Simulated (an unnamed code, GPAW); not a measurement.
## Dielectric function and optical constants of GaO (model structure)

Aim: the dielectric function of GaO (model structure), and the optical constants that follow from it. The structure is a model built here, which may or may not match a known phase. It was built so: All S replaced by O in the R-3m structure of GaS. The cell is first relaxed with the unnamed code.

Calculated with GPAW 26.7.0; DFT, LDA, plane-wave PAW (GPAW data sets), scalar-relativistic, RPA, optical limit.

## (1) Set-up

The structure is trigonal, space group R-3m (No. 166). Conventional cell: a = 3.046 Å, b = 3.046 Å, c = 20.262 Å, α = 90.00°, β = 90.00°, γ = 120.00°. Ga has 3 O at 1.98 Å and 1 Ga at 2.06 Å nearest. O has 3 Ga at 1.98 Å nearest. All S replaced by O in the R-3m structure of GaS. Farther neighbours and most contacts between anions are not listed.

Structure file:

```cif
data_structure
_symmetry_space_group_name_H-M 'P 1'
_symmetry_Int_Tables_number 1
_cell_length_a 6.9792
_cell_length_b 6.9792
_cell_length_c 6.9792
_cell_angle_alpha 25.213
_cell_angle_beta 25.213
_cell_angle_gamma 25.213
_cell_volume 54.28
loop_
_atom_site_label
_atom_site_type_symbol
_atom_site_fract_x
_atom_site_fract_y
_atom_site_fract_z
_atom_site_occupancy
Ga1 Ga 0.05082 0.05082 0.05082 1
Ga2 Ga 0.94918 0.94918 0.94918 1
O3 O 0.76195 0.76195 0.76195 1
O4 O 0.23805 0.23805 0.23805 1
```

## (2) Relaxation

Spectra hang on bond lengths, so the cell is first brought to its minimum.

This step: DFT, LDA, plane-wave PAW, default files, scalar-relativistic, relaxation (unnamed code).

input.yaml reads:

```yaml
crystal:
  lattice:
    - [1.52321626, 0.87942932, 6.75395473]
    - [-1.52321626, 0.87942932, 6.75395473]
    - [0.0, -1.75885864, 6.75395473]
  atoms:
    - { symbol: Ga, position: [0.05082419, 0.05082419, 0.05082419] }
    - { symbol: Ga, position: [0.94917581, 0.94917581, 0.94917581] }
    - { symbol: O, position: [0.76194813, 0.76194813, 0.76194813] }
    - { symbol: O, position: [0.23805187, 0.23805187, 0.23805187] }
kpoints:
  mp_grid: { grid: [9, 9, 9] }
scf:
  occupations: { method: fermi_dirac, width: 0.05 }
hamiltonian:
  xc: lda
output:
  forces: true
  stress: true
relax:
  f_tol: 0.02
  max_steps: 50
  cell: {}
```

Started as:

```sh
$ dft run input.yaml --threads 1 --pin off --max-ram 4096MiB --backend cpu --events-out ev --progress --plain --runs-dir out
```

Numbers of over 12 decimals in the logs are rounded to 6 here.

The program printed:

```text
basis.fft_grid_basis auto: the FFT boxes are laid along the combinations [[1, 0, -1], [0, 1, -1], [0, 0, 1]] of the cell's own vectors, 3.046, 3.046 and 6.979 Å long. The dense box has 24×24×48 points. Along the cell's own vectors, as sized, it would have 48×48×48, 4.00 times as many. Of the 12 symmetry operations that the crystal satisfies within crystal.symmetry.tolerance (time reversal apart; of a slab, those that [...]
Engine: dft, aarch64-unknown-linux-gnu
Pseudopotentials: kind: paw
Pseudopotential: Ga, paw, valence charge 13, recommended cutoff 420 eV (normal), Ga.paw
Pseudopotential: O, paw, valence charge 6, recommended cutoff 420 eV (normal), O.paw
Functional definition: SPW92
  exchange = slater_x
  correlation = pw_c
Crystal: 4 atoms, lattice volume = 54.284 Å³
Basis set: ecut = 420 eV, 1061 PW (Γ), FFT grids on a1−a3, a2−a3, a3
Bands: 23, of which v1, the nominal top of the filled ones, is band 19 counted from 1 (18 counted from 0)
Symmetry: 12 space group operations
Space group: R-3m (ITA 166), of the structure as read, at distance tolerance 3.8e-5 Å
k-points: 85 of 729
Non-local potential: Ga, projectors of the file, l = 0: 2, l = 1: 2, l = 2: 3, l = 3: 1
Non-local potential: O, projectors of the file, l = 0: 2, l = 1: 2, l = 2: 1
PAW form: soft (Blöchl's): semilocal exchange-correlation on the pseudo side does not see the compensation charge
PAW frozen core: Ga, regenerated for the run's functional, and the local potential with it (the file was generated under x = pbe(κ = 0.804, μ = 0.219515), c = pbe(β = 0.066725))
PAW frozen core: O, regenerated for the run's functional, and the local potential with it (the file was generated under x = pbe(κ = 0.804, μ = 0.219515), c = pbe(β = 0.066725))
PAW one-centre angular grid: Ga, 590 points (default); XC on 64 Gauss nodes
PAW one-centre angular grid: O, 110 points (default); XC on 64 Gauss nodes
Initial density: superposition of atomic densities (neutral atoms: chi_scale 0, normalization atom), corrected by the library's trained network
Initial wavefunctions: pseudopotential atomic-orbital guess
Functional: x = slater, c = lda
SCF iter   1: F=—  HF=-8524.166209 eV  |F-HF|=—  |Δ(HF+E_count)|=         —  Δρ=1.69e-2  dr2=1.29e-1  ethr=1.77e-3  ⟨swp⟩=6.0  Hψ=8473  notcnv=0
preconditioner: auto → none  [insulator: Δε(μ)=1.845 eV  Ē_g=16.235 eV  σ=0.050 eV  W_gap=1.00  n_scr=16 (ndim 8)  ℏωp=31.1 eV  f_vac=0.151  D(μ)=0.00/eV (n_scr^D=0)  ε∞_Penn≈4.7]
SCF iter   2: F=—  HF=-8524.151426 eV  |F-HF|=—  |Δ(HF+E_count)|=   1.48e-2  Δρ=1.29e-2  dr2=1.01e-1  ethr=3.40e-4  ⟨swp⟩=2.1  Hψ=4598  notcnv=0
SCF iter   3: F=—  HF=-8524.131601 eV  |F-HF|=—  |Δ(HF+E_count)|=   1.98e-2  Δρ=3.32e-3  dr2=6.76e-3  ethr=2.66e-4  ⟨swp⟩=2.1  Hψ=2800  notcnv=0
SCF iter   4: F=—  HF=-8524.130310 eV  |F-HF|=—  |Δ(HF+E_count)|=   1.29e-3  Δρ=1.23e-3  dr2=3.41e-4  ethr=1.78e-5  ⟨swp⟩=1.4  Hψ=2570  notcnv=0
SCF iter   5: F=—  HF=-8524.130213 eV  |F-HF|=—  |Δ(HF+E_count)|=   9.77e-5  Δρ=1.29e-4  dr2=8.06e-6  ethr=8.97e-7  ⟨swp⟩=2.3  Hψ=2949  notcnv=0
SCF iter   6: F=—  HF=-8524.130208 eV  |F-HF|=—  |Δ(HF+E_count)|=   4.75e-6  Δρ=4.46e-5  dr2=5.77e-7  ethr=2.12e-8  ⟨swp⟩=2.0  Hψ=3413  notcnv=0
SCF iter   7: F=-8524.130208 eV  HF=-8524.130208 eV  |F-HF|=6.80e-9  |Δ(HF+E_count)|=   9.32e-8  Δρ=8.22e-6  dr2=1.81e-8  ethr=2.63e-10  ⟨swp⟩=5.0  Hψ=8121  notcnv=0
SCF 1 converged in 7 iterations: F = -8524.130208 eV  dr2 = 1.81e-8
  greatest PAW one-centre occupation: 0.996 electrons in one spin orbital (limit 2), on the Ga atom at site 1 (counted from 0), in its partial waves of l = 2
relax step   1: F+E_penalty+E_count = -8524.13020781 eV  Δ(F+E_penalty+E_count) = +0.000e0 eV  max|allowed force component| = 7.244e0 eV/Å  Δτ_max = 0.0000 Å  P = -0.031 GPa  Ω = 54.284 Å³  (7 SCF iters, dr2 threshold 1.00e-7 eV, accepted)
Crystal: 4 atoms, lattice volume = 53.902 Å³
Basis set: ecut = 420 eV, 1065 PW (Γ), FFT grids on a1−a3, a2−a3, a3
Initial density: handed on by an earlier stage of this run
Initial wavefunctions: those handed on with the density
iter 1 solved again at ethr=1.06e-3 eV; its pass at ethr=3.10e-3 eV (dr2=4.04e-1 eV) is discarded
SCF iter   1: F=—  HF=-8525.341227 eV  |F-HF|=—  |Δ(HF+E_count)|=         —  Δρ=3.92e-2  dr2=4.10e-1  ethr=1.06e-3  ⟨swp⟩=1.0  Hψ=11812  notcnv=0
preconditioner: auto → none  [insulator: Δε(μ)=1.294 eV  Ē_g=16.621 eV  σ=0.050 eV  W_gap=1.00  n_scr=16 (ndim 8)  ℏωp=31.2 eV  f_vac=0.068  D(μ)=0.00/eV (n_scr^D=0)  ε∞_Penn≈4.5]
SCF iter   2: F=—  HF=-8525.242321 eV  |F-HF|=—  |Δ(HF+E_count)|=   9.89e-2  Δρ=1.89e-2  dr2=1.77e-1  ethr=1.06e-3  ⟨swp⟩=3.1  Hψ=4066  notcnv=0
SCF iter   3: F=—  HF=-8525.210370 eV  |F-HF|=—  |Δ(HF+E_count)|=   3.20e-2  Δρ=1.11e-2  dr2=4.31e-2  ethr=4.66e-4  ⟨swp⟩=2.9  Hψ=3535  notcnv=0
SCF iter   4: F=—  HF=-8525.201992 eV  |F-HF|=—  |Δ(HF+E_count)|=   8.38e-3  Δρ=4.97e-3  dr2=6.27e-3  ethr=1.13e-4  ⟨swp⟩=3.0  Hψ=3693  notcnv=0
SCF iter   5: F=—  HF=-8525.200918 eV  |F-HF|=—  |Δ(HF+E_count)|=   1.07e-3  Δρ=1.36e-3  dr2=3.37e-4  ethr=1.65e-5  ⟨swp⟩=2.0  Hψ=3734  notcnv=0
SCF iter   6: F=—  HF=-8525.201026 eV  |F-HF|=—  |Δ(HF+E_count)|=   1.08e-4  Δρ=2.12e-4  dr2=6.90e-6  ethr=8.87e-7  ⟨swp⟩=2.7  Hψ=3973  notcnv=0
SCF iter   7: F=-8525.201036 eV  HF=-8525.201036 eV  |F-HF|=7.64e-8  |Δ(HF+E_count)|=   1.00e-5  Δρ=1.61e-5  dr2=3.19e-8  ethr=1.05e-9  ⟨swp⟩=4.3  Hψ=10371  notcnv=0
SCF 2 converged in 7 iterations: F = -8525.201036 eV  dr2 = 3.19e-8
relax step   2: F+E_penalty+E_count = -8525.20103632 eV  Δ(F+E_penalty+E_count) = -1.071e0 eV  max|allowed force component| = 1.912e0 eV/Å  Δτ_max = 0.1748 Å  P = -5.658 GPa  Ω = 53.902 Å³  energy of the carried Pulay correction = +1.694e-3 eV  (7 SCF iters, dr2 threshold 4.00e-7 eV, accepted)
Crystal: 4 atoms, lattice volume = 51.680 Å³
Basis set: ecut = 420 eV, 981 PW (Γ), FFT grids on a1−a3, a2−a3, a3
iter 1 solved again at ethr=9.76e-5 eV; its pass at ethr=3.10e-3 eV (dr2=3.71e-2 eV) is discarded
SCF iter   1: F=—  HF=-8525.377678 eV  |F-HF|=—  |Δ(HF+E_count)|=         —  Δρ=1.27e-2  dr2=3.69e-2  ethr=9.76e-5  ⟨swp⟩=2.1  Hψ=12102  notcnv=0
preconditioner: auto → none  [insulator: Δε(μ)=1.299 eV  Ē_g=16.703 eV  σ=0.050 eV  W_gap=1.00  n_scr=16 (ndim 8)  ℏωp=31.8 eV  f_vac=0.051  D(μ)=0.00/eV (n_scr^D=0)  ε∞_Penn≈4.6]
SCF iter   2: F=—  HF=-8525.365303 eV  |F-HF|=—  |Δ(HF+E_count)|=   1.24e-2  Δρ=5.15e-3  dr2=5.45e-3  ethr=9.72e-5  ⟨swp⟩=2.2  Hψ=3735  notcnv=0
SCF iter   3: F=—  HF=-8525.364674 eV  |F-HF|=—  |Δ(HF+E_count)|=   6.28e-4  Δρ=2.88e-3  dr2=3.22e-3  ethr=1.43e-5  ⟨swp⟩=2.5  Hψ=3721  notcnv=0
SCF iter   4: F=—  HF=-8525.364117 eV  |F-HF|=—  |Δ(HF+E_count)|=   5.57e-4  Δρ=9.10e-4  dr2=2.68e-4  ethr=8.48e-6  ⟨swp⟩=2.9  Hψ=3774  notcnv=0
SCF iter   5: F=—  HF=-8525.364113 eV  |F-HF|=—  |Δ(HF+E_count)|=   4.13e-6  Δρ=2.71e-4  dr2=1.16e-5  ethr=7.06e-7  ⟨swp⟩=2.3  Hψ=2827  notcnv=0
SCF iter   6: F=—  HF=-8525.364127 eV  |F-HF|=—  |Δ(HF+E_count)|=   1.45e-5  Δρ=5.12e-5  dr2=7.46e-7  ethr=3.06e-8  ⟨swp⟩=2.1  Hψ=3392  notcnv=0
SCF iter   7: F=-8525.364127 eV  HF=-8525.364127 eV  |F-HF|=8.69e-9  |Δ(HF+E_count)|=   5.33e-8  Δρ=1.60e-5  dr2=6.25e-8  ethr=1.05e-9  ⟨swp⟩=5.0  Hψ=8743  notcnv=0
SCF 3 converged in 7 iterations: F = -8525.364127 eV  dr2 = 6.25e-8
relax step   3: F+E_penalty+E_count = -8525.36412730 eV  Δ(F+E_penalty+E_count) = -1.631e-1 eV  max|allowed force component| = 7.233e-1 eV/Å  Δτ_max = 0.0534 Å  P = -1.009 GPa  Ω = 51.680 Å³  energy of the carried Pulay correction = +1.180e-2 eV  (7 SCF iters, dr2 threshold 4.00e-7 eV, accepted)
[... from here on, the SCF cycles and remarks between the steps are left out ...]
relax step   4: F+E_penalty+E_count = -8525.39961870 eV  Δ(F+E_penalty+E_count) = -3.549e-2 eV  max|allowed force component| = 1.784e-1 eV/Å  Δτ_max = 0.0534 Å  P = +1.254 GPa  Ω = 50.001 Å³  energy of the carried Pulay correction = +1.972e-2 eV  (7 SCF iters, dr2 threshold 4.00e-7 eV, accepted)
relax step   5: F+E_penalty+E_count = -8525.40644330 eV  Δ(F+E_penalty+E_count) = -6.825e-3 eV  max|allowed force component| = 2.838e-2 eV/Å  Δτ_max = 0.0228 Å  P = +0.776 GPa  Ω = 49.805 Å³  energy of the carried Pulay correction = +2.066e-2 eV  (6 SCF iters, dr2 threshold 4.00e-7 eV, accepted)
relax step   6: F+E_penalty+E_count = -8525.40889985 eV  Δ(F+E_penalty+E_count) = -2.457e-3 eV  max|allowed force component| = 1.181e-2 eV/Å  Δτ_max = 0.0172 Å  P = +0.094 GPa  Ω = 49.686 Å³  energy of the carried Pulay correction = +2.123e-2 eV  (6 SCF iters, dr2 threshold 4.00e-7 eV, accepted)
relax step   7: F+E_penalty+E_count = -8525.40910450 eV  Δ(F+E_penalty+E_count) = -2.046e-4 eV  max|allowed force component| = 1.237e-2 eV/Å  Δτ_max = 0.0014 Å  P = +0.069 GPa  Ω = 49.655 Å³  energy of the carried Pulay correction = +2.138e-2 eV  (5 SCF iters, dr2 threshold 1.09e-7 eV, accepted)
relax step   8: F+E_penalty+E_count = -8525.40905457 eV  Δ(F+E_penalty+E_count) = +4.992e-5 eV  max|allowed force component| = 3.358e-4 eV/Å  Δτ_max = 0.0011 Å  P = -0.001 GPa  Ω = 49.671 Å³  energy of the carried Pulay correction = +2.131e-2 eV  (4 SCF iters, dr2 threshold 5.87e-8 eV, accepted)
relax step   9: F+E_penalty+E_count = -8525.39875723 eV  Δ(F+E_penalty+E_count) = +1.030e-2 eV  max|allowed force component| = 1.834e-3 eV/Å  Δτ_max = 0.0000 Å  P = -0.380 GPa  Ω = 49.671 Å³  stress off target by 6.01e-1 GPa  SCF on the basis re-selected at this cell (its energy is not comparable with the rows above)  (7 SCF iters)
relax step  10: F+E_penalty+E_count = -8525.40184295 eV  Δ(F+E_penalty+E_count) = -3.086e-3 eV  max|allowed force component| = 8.533e-3 eV/Å  Δτ_max = 0.0169 Å  P = +0.058 GPa  Ω = 49.207 Å³  energy of the carried Pulay correction = +2.289e-3 eV  (6 SCF iters, dr2 threshold 4.00e-7 eV, accepted)
relax step  11: F+E_penalty+E_count = -8525.40155435 eV  Δ(F+E_penalty+E_count) = +2.886e-4 eV  max|allowed force component| = 1.295e-3 eV/Å  Δτ_max = 0.0027 Å  P = +0.009 GPa  Ω = 49.275 Å³  energy of the carried Pulay correction = +1.955e-3 eV  (5 SCF iters, dr2 threshold 4.78e-8 eV, accepted)
relax step  12: F+E_penalty+E_count = -8525.39981541 eV  Δ(F+E_penalty+E_count) = +1.739e-3 eV  max|allowed force component| = 1.118e-3 eV/Å  Δτ_max = 0.0000 Å  P = -0.045 GPa  Ω = 49.275 Å³  stress off target by 8.84e-2 GPa  SCF on the basis re-selected at this cell (its energy is not comparable with the rows above)  (6 SCF iters)
relax step  13: F+E_penalty+E_count = -8525.40009193 eV  Δ(F+E_penalty+E_count) = -2.765e-4 eV  max|allowed force component| = 1.249e-3 eV/Å  Δτ_max = 0.0018 Å  P = +0.006 GPa  Ω = 49.223 Å³  energy of the carried Pulay correction = +2.579e-4 eV  (5 SCF iters, dr2 threshold 1.95e-8 eV, accepted)
iter 1 solved again at ethr=7.18e-8 eV; its pass at ethr=3.10e-3 eV (dr2=2.73e-5 eV) is discarded
SCF iter   1: F=—  HF=-8525.399829 eV  |F-HF|=—  |Δ(HF+E_count)|=         —  Δρ=1.77e-5  dr2=3.09e-8  ethr=7.18e-8  ⟨swp⟩=3.0  Hψ=13449  notcnv=0
preconditioner: auto → none  [insulator: Δε(μ)=0.979 eV  Ē_g=16.720 eV  σ=0.050 eV  W_gap=1.00  n_scr=16 (ndim 8)  ℏωp=32.6 eV  f_vac=0.029  D(μ)=0.00/eV (n_scr^D=0)  ε∞_Penn≈4.8]
SCF iter   2: F=—  HF=-8525.399833 eV  |F-HF|=—  |Δ(HF+E_count)|=   3.82e-6  Δρ=8.22e-6  dr2=1.28e-8  ethr=8.14e-11  ⟨swp⟩=2.0  Hψ=3570  notcnv=0
SCF iter   3: F=—  HF=-8525.399833 eV  |F-HF|=—  |Δ(HF+E_count)|=   2.86e-9  Δρ=5.36e-6  dr2=9.09e-9  ethr=3.36e-11  ⟨swp⟩=2.0  Hψ=3215  notcnv=0
SCF iter   4: F=—  HF=-8525.399833 eV  |F-HF|=—  |Δ(HF+E_count)|=   1.22e-9  Δρ=6.72e-7  dr2=9.08e-11  ethr=2.39e-11  ⟨swp⟩=2.0  Hψ=2498  notcnv=0
SCF iter   5: F=-8525.399833 eV  HF=-8525.399833 eV  |F-HF|=0.00e0  |Δ(HF+E_count)|=  7.28e-12  Δρ=1.96e-7  dr2=6.04e-12  ethr=1.00e-12  ⟨swp⟩=4.0  Hψ=7031  notcnv=0
SCF 14 converged in 5 iterations: F = -8525.399833 eV  dr2 = 6.04e-12
relax step  14: F+E_penalty+E_count = -8525.39983260 eV  Δ(F+E_penalty+E_count) = +2.593e-4 eV  max|allowed force component| = 1.094e-3 eV/Å  Δτ_max = 0.0000 Å  P = +0.002 GPa  Ω = 49.223 Å³  stress off target by 1.33e-2 GPa  SCF on the basis re-selected at this cell (its energy is not comparable with the rows above)  (5 SCF iters)
basis re-selected at this cell: Δ(F+E_penalty+E_count) = +2.593e-4 eV, ΔP = -0.004 GPa vs the last step (what re-selecting the basis moved, of the pressure what is left beyond the Pulay correction that the steps carried, after the strain that the cell walked since its last selection, with what the two solves' SCF thresholds leave and, on support functions, any second-order correction that the steps lacked; it is no m [...]
SCF converged after 5 iterations
Free energy (F): -8525.399833 eV
Harris-Foulkes:  -8525.399833 eV  (|F-HF|=0.00e0)
Internal energy: -8525.399832 eV  (E = F + TS)
E sigma→0 (E₀):  -8525.399832 eV
Entropy (-TS):   -0.000001 eV (-0.000 meV/atom)
Fermi energy:    8.862343 eV
--- Per-component energies (eV) ---
  E_band       = -92.163204
  E_kinetic    = 581.946951
  E_local      = -4389.749080  (includes V_loc(G=0)·N_el)
  E_nonlocal   = 960.735417
  E_hartree    = 1985.675641
  E_xc         = -281.570225
  E_vxc        = -302.574606  (∫ρ·V_xc dr)
  E_paw        = -4127.345391  (= ΣΔE_a)
  E_vpaw       = -913.877884  (= ΣTr[D̂ρ^β])
  E_aug_tail   = 0.004729  (compensation charges beyond the density's cutoff)
  E_ewald      = -3258.748678
  E_core_change = 3.650803  (= ΣΔE_core)
  E_smearing   = -0.000001  (= −TS)
  E_closure    = -0.000000  (closes the sum)
  Σ components = -8525.399833   (vs F -8525.399833, Δ=0.00e0)
--- Forces (eV/Å), atoms counted from 1 ---
  atom   1  Ga     0.00000000     0.00000000    -0.00109439
  atom   2  Ga    -0.00000000    -0.00000000     0.00109439
  atom   3  O      0.00000000     0.00000000     0.00077056
  atom   4  O     -0.00000000    -0.00000000    -0.00077056
  max |Σ_I F_I| component: 0.00e0 eV/Å
--- Stress (GPa, compression-positive) ---
        0.009847       0.000000       0.000000
        0.000000       0.009847       0.000000
        0.000000       0.000000      -0.013330
  P = ⅓ Tr σ = 0.0021 GPa (0.021 kbar)
--- Relaxed structure (11 steps of the walk, 11 accepted, 3 SCFs on fresh bases) ---
  F+E_penalty+E_count = -8525.39983260 eV   max|allowed force component| = 1.094e-3 eV/Å   (the final SCF, on the basis selected at the relaxed cell)
  cell:  # Å, volume = 49.2228 Å³
    - [1.530176, 0.883448, 6.068661]
    - [-1.530176, 0.883448, 6.068661]
    - [0, -1.766895, 6.068661]
  atoms:
    - { symbol: Ga, position: [0.067316, 0.067316, 0.067316] }
    - { symbol: Ga, position: [0.932684, 0.932684, 0.932684] }
    - { symbol: O, position: [0.771933, 0.771933, 0.771933] }
    - { symbol: O, position: [0.228067, 0.228067, 0.228067] }
```

Run time: 60 s. Hardware: 1 thread of Arm Neoverse V2, shared host; peak memory 0.37 GiB.

The steps of the relaxation:

```csv
step,energy less that of the first step (eV),largest force component (eV/Å),pressure (GPa),volume (Å³)
1,0.0000,7.2444,-0.03,54.28
2,-1.0708,1.9118,-5.66,53.90
3,-1.2339,0.7233,-1.01,51.68
4,-1.2694,0.1784,1.25,50.00
5,-1.2762,0.0284,0.78,49.80
6,-1.2787,0.0118,0.09,49.69
7,-1.2789,0.0124,0.07,49.66
8,-1.2788,0.0003,0.00,49.67
9*,-1.2685,0.0018,-0.38,49.67
10,-1.2716,0.0085,0.06,49.21
11,-1.2713,0.0013,0.01,49.27
12*,-1.2696,0.0011,-0.05,49.27
13,-1.2699,0.0012,0.01,49.22
14*,-1.2696,0.0011,0.00,49.22
```

Relaxation steps marked * repeat the geometry before them on a plane-wave basis chosen anew for their cell, so energy and pressure can jump there.

The run keeps the 12 symmetry operations that it works with, so distortions that break them were not tested.

```csv
"conventional cell, symmetrised",before,after,change
a (Å),3.046,3.060,+0.5 %
b (Å),3.046,3.060,+0.5 %
c (Å),20.262,18.206,-10.1 %
volume (Å³/atom),13.57,12.31,-9.3 %
```

The atoms that moved most (Å, as changes of fractional coordinates times the final cell):

```csv
atom,dx,dy,dz,length
Ga1,0.000,0.000,0.300,0.300
Ga2,0.000,0.000,-0.300,0.300
O4,0.000,0.000,-0.182,0.182
O3,0.000,0.000,0.182,0.182
```

The relaxed structure:

```
Ga O
1.0
     1.53018    0.88345    6.06866
    -1.53018    0.88345    6.06866
     0.00000   -1.76690    6.06866
Ga O
2 2
Direct
  0.06732 0.06732 0.06732
  0.93268 0.93268 0.93268
  0.77193 0.77193 0.77193
  0.22807 0.22807 0.22807
```

The relaxation ends with a largest force component of 0.0011 eV/Å and a pressure of 0.00 GPa.

[end of part 1 of 2]

[Machine, clock and banner lines and Python warnings are left out of the logs.]

[Logs are printed without paths, hosts, clocks, repeated set-up lines and the standing remarks that a program may print on its own settings, such as how far it seeks lower states.]

[Hosts, paths, dates, database ids (printed as entryN), source tags and the programs' standing remarks are cut or masked in the printed files.]
